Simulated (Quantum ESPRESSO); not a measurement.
# RbCdF3 (Pm-3m): cell and dielectric tensors by ph.x

Aim: the relaxed cell of RbCdF3 (Pm-3m) and its electronic and static dielectric tensors, which screen a charged defect from its periodic copies.

Method: Quantum ESPRESSO plane-wave DFT, PBEsol, GBRV 1.5 PBEsol potentials, in Quantum ESPRESSO 7.5.

### Step 1. Set-up

The structure is cubic, space group Pm-3m (No. 221). The conventional cell has a = 4.425 Å, b = 4.425 Å, c = 4.425 Å, α = 90.00°, β = 90.00°, γ = 90.00°. Rb has 12 F at 3.13 Å nearest. Cd has 6 F at 2.21 Å nearest. F has 2 Cd at 2.21 Å and 4 Rb at 3.13 Å nearest. Farther neighbours and most contacts between anions are not listed.

### Step 2. Relaxing cell and atoms

Linear response needs a structure at rest, so cell and atoms are relaxed first, and a last SCF run takes the basis of the final cell.

Contents of pw.in:

```
&CONTROL
  calculation = 'vc-relax'
  prefix = 'pwscf'
  outdir = './tmp'
  pseudo_dir = './pseudo'
  tprnfor = .true.
  tstress = .true.
  disk_io = 'low'
  nstep = 70
  forc_conv_thr = 0.00019
  etot_conv_thr = 0.0001
/
&SYSTEM
  ibrav = 0
  nat = 5
  ntyp = 3
  ecutwfc = 40
  ecutrho = 324
  nbnd = 25
  occupations = 'fixed'
/
&ELECTRONS
  conv_thr = 5d-09
  electron_maxstep = 100
  mixing_beta = 0.5
/
&IONS
  ion_dynamics = 'bfgs'
/
&CELL
  press_conv_thr = 0.3
/
ATOMIC_SPECIES
Rb    85.4678 rb_pbesol_v1.uspp.F.UPF
Cd   112.4140 cd_pbesol_v1.uspp.F.UPF
F     18.9984 f_pbesol_v1.4.uspp.F.UPF
CELL_PARAMETERS angstrom
   4.4249807000    0.0000000000    0.0000000000
   0.0000000000    4.4249807000    0.0000000000
   0.0000000000    0.0000000000    4.4249807000
ATOMIC_POSITIONS crystal
Rb     0.0000000000    0.0000000000    0.0000000000
Cd     0.5000000000    0.5000000000    0.5000000000
F      0.0000000000    0.5000000000    0.5000000000
F      0.5000000000    0.0000000000    0.5000000000
F      0.5000000000    0.5000000000    0.0000000000
K_POINTS automatic
6 6 6 0 0 0
```

The run is started by

```bash
$ OMP_NUM_THREADS=1 mpirun -n 4 pw.x -nk 4 -in pw.in > pw.out
```

What it wrote:

```text
[shortened: banners, details of potentials and solvers, and blank lines are left out]
     Message from routine setup:
     using ibrav=0 with symmetry is DISCOURAGED, use correct ibrav instead
     K-points division:     npool     =       4
     G-vector sticks info
     bravais-lattice index     =            0
     lattice parameter (alat)  =       8.3620  a.u.
     unit-cell volume          =     584.6968 (a.u.)^3
     number of atoms/cell      =            5
     number of atomic types    =            3
     number of electrons       =        42.00
     number of Kohn-Sham states=           25
     kinetic-energy cutoff     =      40.0000  Ry
     charge density cutoff     =     324.0000  Ry
     scf convergence threshold =      5.0E-09
     mixing beta               =       0.5000
     number of iterations used =            8  plain     mixing
     energy convergence thresh.=      1.0E-04
     force convergence thresh. =      1.9E-04
     press convergence thresh. =      3.0E-01
     Exchange-correlation= SLA  PW   PSX  PSC
                           (   1   4  10   8   0   0   0)
     nstep                     =           70
     crystal axes: (cart. coord. in units of alat)
               a(1) = (   1.000000   0.000000   0.000000 )
               a(2) = (   0.000000   1.000000   0.000000 )
               a(3) = (   0.000000   0.000000   1.000000 )
     PseudoPot. # 1 for Rb read from file:
     rb_pbesol_v1.uspp.F.UPF
     Pseudo is Ultrasoft + core correction, Zval =  9.0
[...]
PseudoPot. # 2 for Cd read from file:
     cd_pbesol_v1.uspp.F.UPF
     Pseudo is Ultrasoft + core correction, Zval = 12.0
[...]
PseudoPot. # 3 for F  read from file:
     f_pbesol_v1.4.uspp.F.UPF
     Pseudo is Ultrasoft, Zval =  7.0
     atomic species   valence    mass     pseudopotential
     Rb                9.00    85.46780     Rb( 1.00)
     Cd               12.00   112.41400     Cd( 1.00)
     F                 7.00    18.99840     F ( 1.00)
     48 Sym. Ops., with inversion, found
     site n.     atom                  positions (alat units)
         1        Rb     tau(   1) = (   0.0000000   0.0000000   0.0000000  )
         2        Cd     tau(   2) = (   0.5000000   0.5000000   0.5000000  )
[...]
number of k points=    20
                       cart. coord. in units 2pi/alat
        k(    1) = (   0.0000000   0.0000000   0.0000000), wk =   0.0092593
        k(    2) = (   0.0000000   0.0000000   0.1666667), wk =   0.0555556
[...]
Dense  grid:    57555 G-vectors     FFT dimensions: (  48,  48,  48)
     Smooth grid:    20005 G-vectors     FFT dimensions: (  36,  36,  36)
     Check: negative core charge=   -0.000001
     starting charge      40.9942, renormalised to      42.0000
     Self-consistent Calculation
     iteration #  1     ecut=    40.00 Ry     beta= 0.50
     total energy              =    -313.52214852 Ry
     estimated scf accuracy    <       0.16293109 Ry
     iteration #  2     ecut=    40.00 Ry     beta= 0.50
[...]
total energy              =    -313.55896269 Ry
     estimated scf accuracy    <       0.00000018 Ry
     iteration #  8     ecut=    40.00 Ry     beta= 0.50
[...]
k = 0.0000 0.0000 0.0000 (  2517 PWs)   bands (ev):
   -20.2538 -17.0895 -16.8139 -16.8139  -4.3467  -4.3467  -4.3467  -1.4479
    -1.4479  -1.4479  -1.0245  -1.0245   0.3376   0.3376   0.3376   1.8808
[...]
k = 0.0000 0.0000 0.1667 (  2489 PWs)   bands (ev):
   -20.2485 -17.0736 -16.8196 -16.8132  -4.3585  -4.3361  -4.3361  -1.5997
    -1.4901  -1.4901  -1.4469  -1.0241   0.3555   0.3555   0.8273   1.8448
[...]
[... the bands of further k-points are left out ...]
     highest occupied, lowest unoccupied level (ev):     3.6030    6.5783
!    total energy              =    -313.55896273 Ry
     estimated scf accuracy    <          3.5E-09 Ry
[...]
convergence has been achieved in   8 iterations
     Forces acting on atoms (cartesian axes, Ry/au):
     atom    1 type  1   force =     0.00000000    0.00000000    0.00000000
     atom    2 type  2   force =     0.00000000    0.00000000    0.00000000
[...]
Total force =     0.000000     Total SCF correction =     0.000000
          total   stress  (Ry/bohr**3)                   (kbar)     P=       -6.18
  -0.00004199   0.00000000   0.00000000           -6.18        0.00        0.00
   0.00000000  -0.00004199   0.00000000            0.00       -6.18        0.00
[...]
number of scf cycles    =   1
     number of bfgs steps    =   0
     enthalpy           new  =    -313.5589627339 Ry
     new trust radius        =       0.0050772083 bohr
[...]
new unit-cell volume =    582.85723 a.u.^3 (    86.37053 Ang^3 )
[...]
CELL_PARAMETERS (angstrom)
   4.420335109   0.000000000   0.000000000
   0.000000000   4.420335109   0.000000000
[...]
ATOMIC_POSITIONS (crystal)
Rb               0.0000000000        0.0000000000        0.0000000000
Cd               0.5000000000        0.5000000000        0.5000000000
[...]
Self-consistent Calculation
[...]
k = 0.0000 0.0000 0.0000 (  2517 PWs)   bands (ev):
[...]
k = 0.0000 0.0000 0.1671 (  2489 PWs)   bands (ev):
[...]
[... the bands of further k-points are left out ...]
     highest occupied, lowest unoccupied level (ev):     3.7165    6.6981
!    total energy              =    -313.55907125 Ry
[...]
convergence has been achieved in   6 iterations
     Forces acting on atoms (cartesian axes, Ry/au):
[...]
Total force =     0.000000     Total SCF correction =     0.000000
          total   stress  (Ry/bohr**3)                   (kbar)     P=       -0.83
[...]
number of scf cycles    =   3
     number of bfgs steps    =   2
     enthalpy           old  =    -313.5590259022 Ry
     enthalpy           new  =    -313.5590712480 Ry
     CASE: enthalpy          _new < enthalpy          _old
     new trust radius        =       0.0019859718 bohr
[...]
new unit-cell volume =    579.38786 a.u.^3 (    85.85642 Ang^3 )
[...]
CELL_PARAMETERS (angstrom)
[...]
ATOMIC_POSITIONS (crystal)
[...]
Self-consistent Calculation
[...]
End of self-consistent calculation
          k = 0.0000 0.0000 0.0000 (  2517 PWs)   bands (ev):
   -20.1517 -17.0261 -16.7456 -16.7456  -4.2467  -4.2467  -4.2467  -1.3324
    -1.3324  -1.3324  -0.8970  -0.8970   0.4020   0.4020   0.4020   1.9539
[...]
12.6148
          k = 0.0000 0.0000 0.1672 (  2485 PWs)   bands (ev):
   -20.1460 -17.0101 -16.7513 -16.7448  -4.2583  -4.2356  -4.2356  -1.4987
    -1.3766  -1.3766  -1.3314  -0.8967   0.4197   0.4197   0.9136   1.9170
[...]
12.7583
     [... the bands of further k-points are left out ...]
     highest occupied, lowest unoccupied level (ev):     3.7346    6.7170
!    total energy              =    -313.55893083 Ry
[...]
The total energy is the sum of the following terms:
     one-electron contribution =    -123.89668743 Ry
     hartree contribution      =      90.34855417 Ry
     xc contribution           =     -79.86997449 Ry
     ewald contribution        =    -200.14082308 Ry
     convergence has been achieved in  10 iterations
     Forces acting on atoms (cartesian axes, Ry/au):
     atom    1 type  1   force =     0.00000000    0.00000000    0.00000000
     atom    2 type  2   force =     0.00000000    0.00000000    0.00000000
[...]
Total force =     0.000000     Total SCF correction =     0.000000
          total   stress  (Ry/bohr**3)                   (kbar)     P=       -0.46
  -0.00000312   0.00000000   0.00000000           -0.46        0.00        0.00
   0.00000000  -0.00000312   0.00000000            0.00       -0.46        0.00
[...]
JOB DONE.
```

Run time: 57 s. Hardware: 4 MPI ranks of Intel Xeon Platinum 8259CL at 2.50GHz (Skylake/Cascade Lake), shared host; peak memory 0.54 GiB; 3.8 min of CPU time.

The volume goes from 86.64 to 85.86 Å³, a change of -0.9 %.

### Step 3. Response to a field and to displacements

After an SCF run on the relaxed cell, ph.x solves the response to a uniform field (electronic tensor, Born charges) and to each displacement at the zone centre; dynmat.x imposes the sum rule and adds the polar modes' share, which gives the static tensor.

pw.in, as its differences from that of step 2:

```diff
@@ -1,3 +1,3 @@
 &CONTROL
-  calculation = 'vc-relax'
+  calculation = 'scf'
   prefix = 'pwscf'
@@ -6,7 +6,3 @@
   tprnfor = .true.
-  tstress = .true.
   disk_io = 'low'
-  nstep = 70
-  forc_conv_thr = 0.00019
-  etot_conv_thr = 0.0001
 /
@@ -26,8 +22,2 @@
 /
-&IONS
-  ion_dynamics = 'bfgs'
-/
-&CELL
-  press_conv_thr = 0.3
-/
 ATOMIC_SPECIES
@@ -37,5 +27,5 @@
 CELL_PARAMETERS angstrom
-   4.4249807000    0.0000000000    0.0000000000
-   0.0000000000    4.4249807000    0.0000000000
-   0.0000000000    0.0000000000    4.4249807000
+   4.4115471896    0.0000000000    0.0000000000
+   0.0000000000    4.4115471896    0.0000000000
+   0.0000000000    0.0000000000    4.4115471896
 ATOMIC_POSITIONS crystal
```

Contents of ph.in:

```
dielectric tensors
&INPUTPH
  prefix = 'pwscf'
  outdir = './tmp'
  tr2_ph = 1d-15
  epsil = .true.
  trans = .true.
  fildyn = 'dyn'
  alpha_mix(1) = 0.5
/
0.0 0.0 0.0
```

Contents of dynmat.in:

```
&INPUT
  fildyn = 'dyn'
  asr = 'crystal'
  lperm = .true.
/
```

The run is started by

```bash
$ OMP_NUM_THREADS=1 mpirun -n 4 pw.x -nk 4 -in pw.in > pw.out
$ OMP_NUM_THREADS=1 mpirun -n 4 ph.x -nk 4 -in ph.in > ph.out
$ OMP_NUM_THREADS=1 dynmat.x -in dynmat.in > dynmat.out
```

What it wrote:

```text
[shortened: banners, details of potentials and solvers, and blank lines are left out]
[banner, memory and clock lines left out]
     ./tmp/pwscf.save/
     IMPORTANT: XC functional enforced from input :
     Exchange-correlation= PBESOL
                           (   1   4  10   8   0   0   0)
     Any further DFT definition will be discarded
     Please, verify this is what you really want
     G-vector sticks info
     Check: negative core charge=   -0.000001
     Number and degeneracy of irreps per q-point
       N         xq(1)         xq(2)         xq(3)   N irreps
       1   0.000000000   0.000000000   0.000000000       5
        3   3   3   3   3
     Calculation of q =    0.0000000   0.0000000   0.0000000
     dielectric tensors
     bravais-lattice index     =            0
     lattice parameter (alat)  =       8.3366  a.u.
     unit-cell volume          =     579.3879 (a.u.)^3
     number of atoms/cell      =            5
     number of atomic types    =            3
     kinetic-energy cut-off    =      40.0000  Ry
     charge density cut-off    =     324.0000  Ry
     convergence threshold     =      1.0E-15
     beta                      =       0.5000
     number of iterations used =            4
     Exchange-correlation= PBESOL
                           (   1   4  10   8   0   0   0)
     crystal axes: (cart. coord. in units of alat)
               a(1) = (  1.0000  0.0000  0.0000 )
               a(2) = (  0.0000  1.0000  0.0000 )
               a(3) = (  0.0000  0.0000  1.0000 )
     Atoms inside the unit cell:
     site n.  atom      mass           positions (alat units)
        1  Rb     85.4678   tau(    1) = (    0.00000    0.00000    0.00000  )
        2  Cd    112.4140   tau(    2) = (    0.50000    0.50000    0.50000  )
        3  F      18.9984   tau(    3) = (    0.00000    0.50000    0.50000  )
        4  F      18.9984   tau(    4) = (    0.50000    0.00000    0.50000  )
        5  F      18.9984   tau(    5) = (    0.50000    0.50000    0.00000  )
     Computing dynamical matrix for
                    q = (   0.0000000   0.0000000   0.0000000 )
     49 Sym.Ops. (with q -> -q+G )
     G cutoff =  570.3808  (  57243 G-vectors)     FFT grid: ( 48, 48, 48)
     G cutoff =  281.6695  (  19837 G-vectors)  smooth grid: ( 36, 36, 36)
     number of k points=    20
                       cart. coord. in units 2pi/alat
        k(    1) = (   0.0000000   0.0000000   0.0000000), wk =   0.0092593
[... left out ...]
     PseudoPot. # 1 for Rb read from file:
     rb_pbesol_v1.uspp.F.UPF
     Pseudo is Ultrasoft + core correction, Zval =  9.0
[...]
PseudoPot. # 2 for Cd read from file:
     cd_pbesol_v1.uspp.F.UPF
     Pseudo is Ultrasoft + core correction, Zval = 12.0
[...]
PseudoPot. # 3 for F  read from file:
     f_pbesol_v1.4.uspp.F.UPF
     Pseudo is Ultrasoft, Zval =  7.0
     Mode symmetry, O_h (m-3m)  point group:
     Electric field:
     Dielectric constant
     Born effective charges as d Force / d E
     Atomic displacements:
     There are    5 irreducible representations
     Representation     1      3 modes -  To be done
     Representation     2      3 modes -  To be done
[... left out ...]
           atom    3  F     Mean Z*:       -1.19632
      Ex  (       -1.76128        0.00000        0.00000 )
      Ey  (        0.00000       -0.91384        0.00000 )
      Ez  (        0.00000        0.00000       -0.91384 )
           atom    4  F     Mean Z*:       -1.19632
      Ex  (       -0.91384        0.00000        0.00000 )
      Ey  (        0.00000       -1.76128        0.00000 )
      Ez  (        0.00000        0.00000       -0.91384 )
           atom    5  F     Mean Z*:       -1.19632
      Ex  (       -0.91384        0.00000        0.00000 )
      Ey  (        0.00000       -0.91384        0.00000 )
      Ez  (        0.00000        0.00000       -1.76128 )
          Effective charges Sum: Mean:        0.02040
              0.02040        0.00000        0.00000
[... left out ...]
          Effective charges (d Force / dE) in cartesian axis with asr applied:
           atom    1  Rb    Mean Z*:        1.23432
      E*x (        1.23432        0.00000        0.00000 )
      E*y (        0.00000        1.23432        0.00000 )
      E*z (        0.00000        0.00000        1.23432 )
           atom    2  Cd    Mean Z*:        2.36688
      E*x (        2.36688        0.00000        0.00000 )
      E*y (        0.00000        2.36688        0.00000 )
      E*z (        0.00000        0.00000        2.36688 )
           atom    3  F     Mean Z*:       -1.20040
      E*x (       -1.76536        0.00000        0.00000 )
      E*y (        0.00000       -0.91792        0.00000 )
      E*z (        0.00000        0.00000       -0.91792 )
           atom    4  F     Mean Z*:       -1.20040
      E*x (       -0.91792        0.00000        0.00000 )
      E*y (        0.00000       -1.76536        0.00000 )
      E*z (        0.00000        0.00000       -0.91792 )
           atom    5  F     Mean Z*:       -1.20040
      E*x (       -0.91792        0.00000        0.00000 )
      E*y (        0.00000       -0.91792        0.00000 )
      E*z (        0.00000        0.00000       -1.76536 )
     Representation #   1 modes #   1   2   3
     Self-consistent Calculation
[... left out ...]
     Self-consistent Calculation
[... left out ...]
          Dielectric constant in cartesian axis
          (       2.474509672       0.000000000       0.000000000 )
          (       0.000000000       2.474509672       0.000000000 )
          (       0.000000000       0.000000000       2.474509672 )
[... left out ...]
     freq (    1) =      -0.312753 [THz] =     -10.432323 [cm-1]
     freq (    2) =      -0.312753 [THz] =     -10.432323 [cm-1]
     freq (    3) =      -0.312753 [THz] =     -10.432323 [cm-1]
     freq (    4) =       1.627508 [THz] =      54.287838 [cm-1]
     freq (    5) =       1.627508 [THz] =      54.287838 [cm-1]
     freq (    6) =       1.627508 [THz] =      54.287838 [cm-1]
     freq (    7) =       2.090639 [THz] =      69.736200 [cm-1]
     freq (    8) =       2.090639 [THz] =      69.736200 [cm-1]
     freq (    9) =       2.090639 [THz] =      69.736200 [cm-1]
     freq (   10) =       3.629598 [THz] =     121.070356 [cm-1]
     freq (   11) =       3.629598 [THz] =     121.070356 [cm-1]
     freq (   12) =       3.629598 [THz] =     121.070356 [cm-1]
     freq (   13) =      12.441725 [THz] =     415.011291 [cm-1]
     freq (   14) =      12.441725 [THz] =     415.011291 [cm-1]
     freq (   15) =      12.441725 [THz] =     415.011291 [cm-1]
[... left out ...]
     freq (   1-   3) =        -10.4  [cm-1]   --> T_1u G_15  G_4- I
     freq (   4-   6) =         54.3  [cm-1]   --> T_1u G_15  G_4- I
     freq (   7-   9) =         69.7  [cm-1]   --> T_2u G_25  G_5-
     freq (  10-  12) =        121.1  [cm-1]   --> T_1u G_15  G_4- I
     freq (  13-  15) =        415.0  [cm-1]   --> T_1u G_15  G_4- I
```

Wall time 7.9 min (4 MPI ranks); peak memory 0.57 GiB.

dynmat.x ends with

```
# mode   [cm-1]    [THz]      IR
    1     -0.00   -0.0000    0.0000
    2      0.00    0.0000    0.0000
    3      0.00    0.0000    0.0000
    4     54.97    1.6480    1.3768
    5     54.97    1.6480    1.3768
    6     54.97    1.6480    1.3768
    7     69.74    2.0906    0.0000
    8     69.74    2.0906    0.0000
    9     69.74    2.0906    0.0000
   10    121.31    3.6369    2.0465
   11    121.31    3.6369    2.0465
   12    121.31    3.6369    2.0465
   13    415.23   12.4483    3.9686
   14    415.23   12.4483    3.9686
   15    415.23   12.4483    3.9686

Electronic dielectric permittivity tensor (relative, adimensional)
         2.474510    0.000000    0.000000
         0.000000    2.474510    0.000000
         0.000000    0.000000    2.474510

 ... with zone-center polar mode contributions
        17.819165   -0.000000    0.000000
        -0.000000   17.819165    0.000000
         0.000000    0.000000   17.819165
```

Electronic dielectric tensor:

```
2.47 0.00 0.00
0.00 2.47 0.00
0.00 0.00 2.47
```

Static dielectric tensor:

```
17.82  0.00  0.00
 0.00 17.82  0.00
 0.00  0.00 17.82
```

Optical modes at the zone centre without the long-range field (cm⁻¹): 55, 55, 55, 70, 70, 70, 121, 121, 121, 415, 415, 415.

### Step 4. Outcome

```json
{
 "electronic dielectric constant, mean": "2.47",
 "static dielectric constant, mean": "17.82",
 "lowest optical mode": "55 cm⁻¹",
 "highest optical mode without the long-range field": "415 cm⁻¹"
}
```

In words: The electrons alone screen by 2.47 on average and the ions raise this to 17.82, so the ions give 86 % of the static constant. All optical modes are real, so the cell is stable against zone-centre distortions; other wavevectors weren't tested. Before the sum rule the lowest modes stood at -10 cm⁻¹, a measure of the numerical error of soft modes. A semilocal functional tends to give too large an electronic constant, the mesh wasn't converged for it, and all is harmonic and at 0 K.

[Logs are printed without paths, hosts, clocks, repeated set-up lines and the standing remarks that a program may print on its own settings, such as how far it seeks lower states.]

[Hosts, paths, dates, database ids (printed as entryN), source tags and the programs' standing remarks are cut or masked in the printed files.]
